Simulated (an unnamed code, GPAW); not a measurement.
# NaHgF3 (model structure): what the settings do to the optical spectrum

Aim: to see which settings the spectrum of NaHgF3 (model structure) depends on. The structure is a model built here, which may or may not match a known phase. It was built so: All Cd replaced by Hg and K replaced by Na in the Pm-3m structure of KCdF3. The cell is first relaxed with the unnamed code.

Main program and level: GPAW 26.7.0; DFT, PBE, plane-wave PAW (GPAW data sets), scalar-relativistic, RPA, optical limit.

This is a report of a sequence of runs, with most program output left out.

## (1) Set-up

Symmetry: Pm-3m, No. 221, cubic system. The conventional cell has a = 4.009 Å, b = 4.009 Å, c = 4.009 Å, α = 90.00°, β = 90.00°, γ = 90.00°. Hg has 6 F at 2.00 Å nearest. Nearest to Na lie 12 F at 2.83 Å. F has 2 Hg at 2.00 Å and 4 Na at 2.83 Å nearest. All Cd replaced by Hg and K replaced by Na in the Pm-3m structure of KCdF3. Farther neighbours and most contacts between anions are not listed.

## (2) Relaxation

Spectra hang on bond lengths, so the cell is first brought to its minimum.

This step: DFT, PBE, plane-wave PAW, default files, scalar-relativistic, relaxation (unnamed code).

Contents of input.yaml:

```yaml
crystal:
  lattice:
    - [4.00901928, 0.0, 0.0]
    - [0.0, 4.00901928, 0.0]
    - [0.0, 0.0, 4.00901928]
  atoms:
    - { symbol: Hg, position: [0.5, 0.5, 0.5] }
    - { symbol: Na, position: [0.0, 0.0, 0.0] }
    - { symbol: F, position: [0.5, 0.5, 0.0] }
    - { symbol: F, position: [0.5, 0.0, 0.5] }
    - { symbol: F, position: [0.0, 0.5, 0.5] }
kpoints:
  mp_grid: { grid: [6, 6, 6] }
scf:
  occupations: { method: fermi_dirac, width: 0.05 }
hamiltonian:
  xc: pbe
output:
  forces: true
  stress: true
relax:
  f_tol: 0.02
  max_steps: 50
  cell: {}
```

The run is started by

```
$ dft run input.yaml --threads 1 --pin off --max-ram 4096MiB --backend cpu --events-out ev --progress --plain --runs-dir out
```

Wall time 32 s (1 thread of Arm Neoverse V1, shared host); peak memory 0.36 GiB.

Step by step:

| step | energy less that of the first step (eV) | largest force component (eV/Å) | pressure (GPa) | volume (Å³) |
| --- | --- | --- | --- | --- |
| 1 | 0.0000 | 0.0000 | 50.41 | 64.43 |
| 2 | -2.0843 | 0.0000 | 20.83 | 74.32 |
| 3 | -2.7267 | 0.0000 | 4.04 | 83.30 |
| 4 | -2.7539 | 0.0000 | 0.29 | 85.79 |
| 5 | -2.7536 | 0.0000 | 0.00 | 85.99 |
| 6* | -3.1488 | 0.0000 | 6.40 | 85.99 |
| 7 | -3.2576 | 0.0000 | 2.62 | 90.50 |
| 8 | -3.2713 | 0.0000 | 0.36 | 93.93 |
| 9 | -3.2686 | 0.0000 | 0.03 | 94.49 |
| 10* | -3.3098 | 0.0000 | 0.22 | 94.49 |
| 11 | -3.3091 | 0.0000 | 0.01 | 94.86 |
| 12* | -3.3100 | 0.0000 | 0.01 | 94.86 |

Relaxation steps marked * repeat the geometry before them on a plane-wave basis chosen anew for their cell, so energy and pressure can jump there.

Forces are held to the 48 operations that the run works with; a distortion that breaks them can't arise in this run.

| cell as run | before | after | change |
| --- | --- | --- | --- |
| a (Å) | 4.009 | 4.561 | +13.8 % |
| b (Å) | 4.009 | 4.561 | +13.8 % |
| c (Å) | 4.009 | 4.561 | +13.8 % |
| volume (Å³/atom) | 12.89 | 18.97 | +47.2 % |

Final coordinates:

```xyz
5
Lattice="4.5606 0.0000 0.0000 0.0000 4.5606 0.0000 0.0000 0.0000 4.5606" Properties=species:S:1:pos:R:3 pbc="T T T"
Hg    2.2803    2.2803    2.2803
Na    0.0000    0.0000    0.0000
F     2.2803    2.2803    0.0000
F     2.2803    0.0000    2.2803
F     0.0000    2.2803    2.2803
```

The relaxation ends with a pressure of 0.01 GPa.

## (3) Ground state

The self-consistent density comes first; it also tells whether there is a gap, which decides the occupations and the need for a Drude term.

This step: DFT, PBE, plane-wave PAW (GPAW data sets), scalar-relativistic, ground state (GPAW 26.7.0).

Contents of gs.py:

```python
from ase import Atoms
from ase.dft.bandgap import bandgap
from gpaw import GPAW, PW, FermiDirac

atoms = Atoms(['Hg', 'Na', 'F', 'F', 'F'],
              cell=[[4.560591274000, 0.000000000000, 0.000000000000],
                    [0.000000000000, 4.560591274000, 0.000000000000],
                    [0.000000000000, 0.000000000000, 4.560591274000]],
              scaled_positions=[[0.500000000000, 0.500000000000, 0.500000000000],
                                [1.000000000000, 0.000000000000, 0.000000000000],
                                [0.500000000000, 0.500000000000, 0.000000000000],
                                [0.500000000000, 1.000000000000, 0.500000000000],
                                [0.000000000000, 0.500000000000, 0.500000000000]],
              pbc=[True, True, True])
atoms.calc = GPAW(mode=PW(500), xc='PBE', kpts={'size': (5, 5, 5), 'gamma': True},
                  occupations=FermiDirac(0.05), maxiter=150, txt='gs.txt')
print('energy (eV)', atoms.get_potential_energy())
print('Fermi level (eV)', atoms.calc.get_fermi_level())
print('valence electrons', atoms.calc.get_number_of_electrons())
print('gap (eV)', bandgap(atoms.calc, output=None)[0])
print('direct gap (eV)', bandgap(atoms.calc, direct=True, output=None)[0])
atoms.calc.write('gs.gpw')
```

The run is started by

```
$ OMP_NUM_THREADS=1 python gs.py
```

Read-outs, printed or worked out from the files:

```
energy                 : -16.11 eV
Fermi energy           : 0.4349 eV
gap on the k-mesh      : 0.7790 eV
direct gap on the mesh : 2.952 eV
electrons              : 46
```

There is a gap, 0.78 eV on this mesh (points off the mesh can give less), so no carriers' term is needed.

## (4) Bands for the response

At the fixed density, many empty bands are solved on the mesh of the response, since the spectrum sums over them.

This step: DFT, PBE, plane-wave PAW (GPAW data sets), scalar-relativistic, bands at fixed density (GPAW 26.7.0).

Contents of nscf.py:

```python
from ase.dft.bandgap import bandgap
from gpaw import GPAW, FermiDirac

calc = GPAW('gs.gpw').fixed_density(kpts={'size': (7, 7, 7), 'gamma': True}, nbands=61, convergence={'bands': 55},
                                    occupations=FermiDirac(0.001), txt='nscf.txt')
print('gap (eV)', bandgap(calc, output=None)[0])
print('direct gap (eV)', bandgap(calc, direct=True, output=None)[0])
print('top band over the Fermi level (eV)', min(calc.get_eigenvalues(kpt=k)[54] for k in range(len(calc.get_ibz_k_points()))) - calc.get_fermi_level())
calc.write('full.gpw', mode='all')
```

The run is started by

```
$ OMP_NUM_THREADS=1 python nscf.py
```

This step gave:

```
gap on the k-mesh : 0.6608 eV
```

## (5) Dielectric function, RPA

Transitions between filled and empty bands, summed over the zone, give the optical response, so mesh, band count and broadening shape it.

The induced potential is part of this response.

This step: DFT, PBE, plane-wave PAW (GPAW data sets), scalar-relativistic, RPA, optical limit (GPAW 26.7.0).

Contents of df.py:

```python
from gpaw.response.df import DielectricFunction

df = DielectricFunction('full.gpw', frequencies={'type': 'nonlinear', 'domega0': 0.03, 'omega2': 8},
                        ecut=60,
                        eta=0.1,
                        nbands=55,
                        txt='df.txt')
for direction in ['x']:
    df.get_dielectric_function(xc='RPA', direction=direction, filename=f'df_{direction}.csv')
```

The run is started by

```
$ OMP_NUM_THREADS=1 python df.py
```

Numbers from this step:

| Quantity | Value |
| --- | --- |
| electronic dielectric constant ε∞, mean over x, y and z (by symmetry where fewer were run) | 2.605 |
| main peak of Im epsilon, first axis | 3.842 eV |

The Im ε, E ∥ x has structure finer than the step of the table below, so its rows give means over 1 eV, whole bins alone (the curve runs from 0 to 21.9 eV). Peaks (eV: height): 3.3: 1.89, 3.8: 3.67, 4.4: 3.50, 5.7: 1.78, 8.3: 1.17, 12.2: 1.30.

Values under the direct gap are tails of Lorentzian lines. The Im ε, E ∥ x by photon energy; means over each step:

photon energy (eV), Im ε, E ∥ x and a bar:
```
        1       0.01 
        2       0.05 
        3       0.67 #######
        4       2.67 ##############################
        5       1.60 ##################
        6       0.93 ##########
        7       0.77 #########
        8       0.96 ###########
        9       0.78 #########
       10       0.99 ###########
       11       0.87 ##########
       12       1.02 ###########
       13       0.98 ###########
       14       0.91 ##########
       15       0.54 ######
       16       0.64 #######
       17       0.61 #######
       18       0.48 #####
       19       0.49 #####
       20       0.54 ######
       21       0.48 #####
```

## (6) ALDA kernel

The adiabatic LDA kernel adds short-range exchange and correlation to the response; in crystals it binds no excitons.

This step: DFT, PBE, plane-wave PAW (GPAW data sets), scalar-relativistic, linear-response TDDFT with the ALDA kernel, optical limit (GPAW 26.7.0).

df.py: that of step 5 with these lines changed.

```diff
@@ -8,2 +8,2 @@
 for direction in ['x']:
-    df.get_dielectric_function(xc='RPA', direction=direction, filename=f'df_{direction}.csv')
+    df.get_dielectric_function(xc='ALDA', direction=direction, filename=f'df_{direction}.csv')
```

The run is started by

```
$ OMP_NUM_THREADS=1 python df.py
```

Numbers from this step:

- electronic dielectric constant ε∞, mean over x, y and z (by symmetry where fewer were run): 2.652
- main peak of Im epsilon, first axis: 3.837 eV

The Im ε has structure finer than the step of the table below, so its rows give means over 0.5 eV, whole bins alone (the curve runs from 0 to 21.9 eV). Peaks (eV: height): base run 3.34: 1.89, 3.85: 3.67, 4.38: 3.50, 5.66: 1.78, 8.27: 1.17, 12.18: 1.30; ALDA kernel 3.34: 2.03, 3.85: 3.74, 4.38: 3.58, 5.66: 1.78, 8.21: 1.21, 12.18: 1.38.

The runs together. The Im ε by photon energy; means over each step:

| photon energy (eV) | base run | ALDA kernel |
| --- | --- | --- |
| 0.5 | 0.00598 | 0.00620 |
| 1.0 | 0.0132 | 0.0137 |
| 1.5 | 0.0236 | 0.0245 |
| 2.0 | 0.0423 | 0.0442 |
| 2.5 | 0.0929 | 0.0979 |
| 3.0 | 0.471 | 0.511 |
| 3.5 | 1.95 | 2.07 |
| 4.0 | 2.60 | 2.65 |
| 4.5 | 2.82 | 2.85 |
| 5.0 | 1.36 | 1.36 |
| 5.5 | 1.38 | 1.40 |
| 6.0 | 0.787 | 0.773 |
| 6.5 | 0.669 | 0.671 |
| 7.0 | 0.770 | 0.789 |
| 7.5 | 0.847 | 0.884 |
| 8.0 | 1.02 | 1.08 |
| 8.5 | 0.804 | 0.812 |
| 9.0 | 0.748 | 0.788 |
| 9.5 | 0.971 | 1.03 |
| 10.0 | 0.981 | 1.04 |
| 10.5 | 0.948 | 0.978 |
| 11.0 | 0.773 | 0.798 |
| 11.5 | 1.01 | 1.06 |
| 12.0 | 1.02 | 1.08 |
| 12.5 | 1.04 | 1.10 |
| 13.0 | 0.925 | 0.974 |
| 13.5 | 1.12 | 1.17 |
| 14.0 | 0.899 | 0.937 |
| 14.5 | 0.630 | 0.666 |
| 15.0 | 0.526 | 0.565 |
| 15.5 | 0.522 | 0.574 |
| 16.0 | 0.655 | 0.718 |
| 16.5 | 0.727 | 0.776 |
| 17.0 | 0.589 | 0.617 |
| 17.5 | 0.573 | 0.583 |
| 18.0 | 0.468 | 0.469 |
| 18.5 | 0.391 | 0.409 |
| 19.0 | 0.511 | 0.547 |
| 19.5 | 0.520 | 0.528 |
| 20.0 | 0.509 | 0.537 |
| 20.5 | 0.608 | 0.610 |
| 21.0 | 0.460 | 0.456 |
| 21.5 | 0.422 | 0.429 |

ε∞ goes from 2.60 to 2.65 and the main peak stays at 3.84 eV.

## (7) Summary of results

```
electronic dielectric constant ε∞, mean over x, y and z (by symmetry where fewer were run) (RPA) : 2.60
main peak of Im epsilon, first axis                                                              : 3.84 eV
```

ε∞ moves in “ALDA kernel” (+2 %). On the mesh the gap is 0.66 eV and the least direct gap 2.95 eV, so on this mesh the band edges lie at different points. In the base spectrum excitons and phonon-assisted transitions are missing; PBE gaps are as a rule too small, which pulls the onset down and ε∞ up, while the missing spin-orbit coupling works the other way with such heavy atoms. Spin-orbit coupling is left out although heavy atoms are present. The sum runs over mesh points, so small or evenly spaced maxima can still be ripples of the mesh. The cell grew by 47 % in the relaxation, which can come from the guessed start or, where layers or molecules are weakly bound, from the missing dispersion term; a larger cell lowers ε. In this version of GPAW the matrix elements of the optical limit are incomplete, which can lower ε − 1 by up to a tenth where first-row anions or d states rule, and shift it by more in d metals.

[Machine, clock and banner lines and Python warnings are left out of the logs.]

[Logs are printed without paths, hosts, clocks, repeated set-up lines and the standing remarks that a program may print on its own settings, such as how far it seeks lower states.]

[Hosts, paths, dates, database ids (printed as entryN), source tags and the programs' standing remarks are cut or masked in the printed files.]
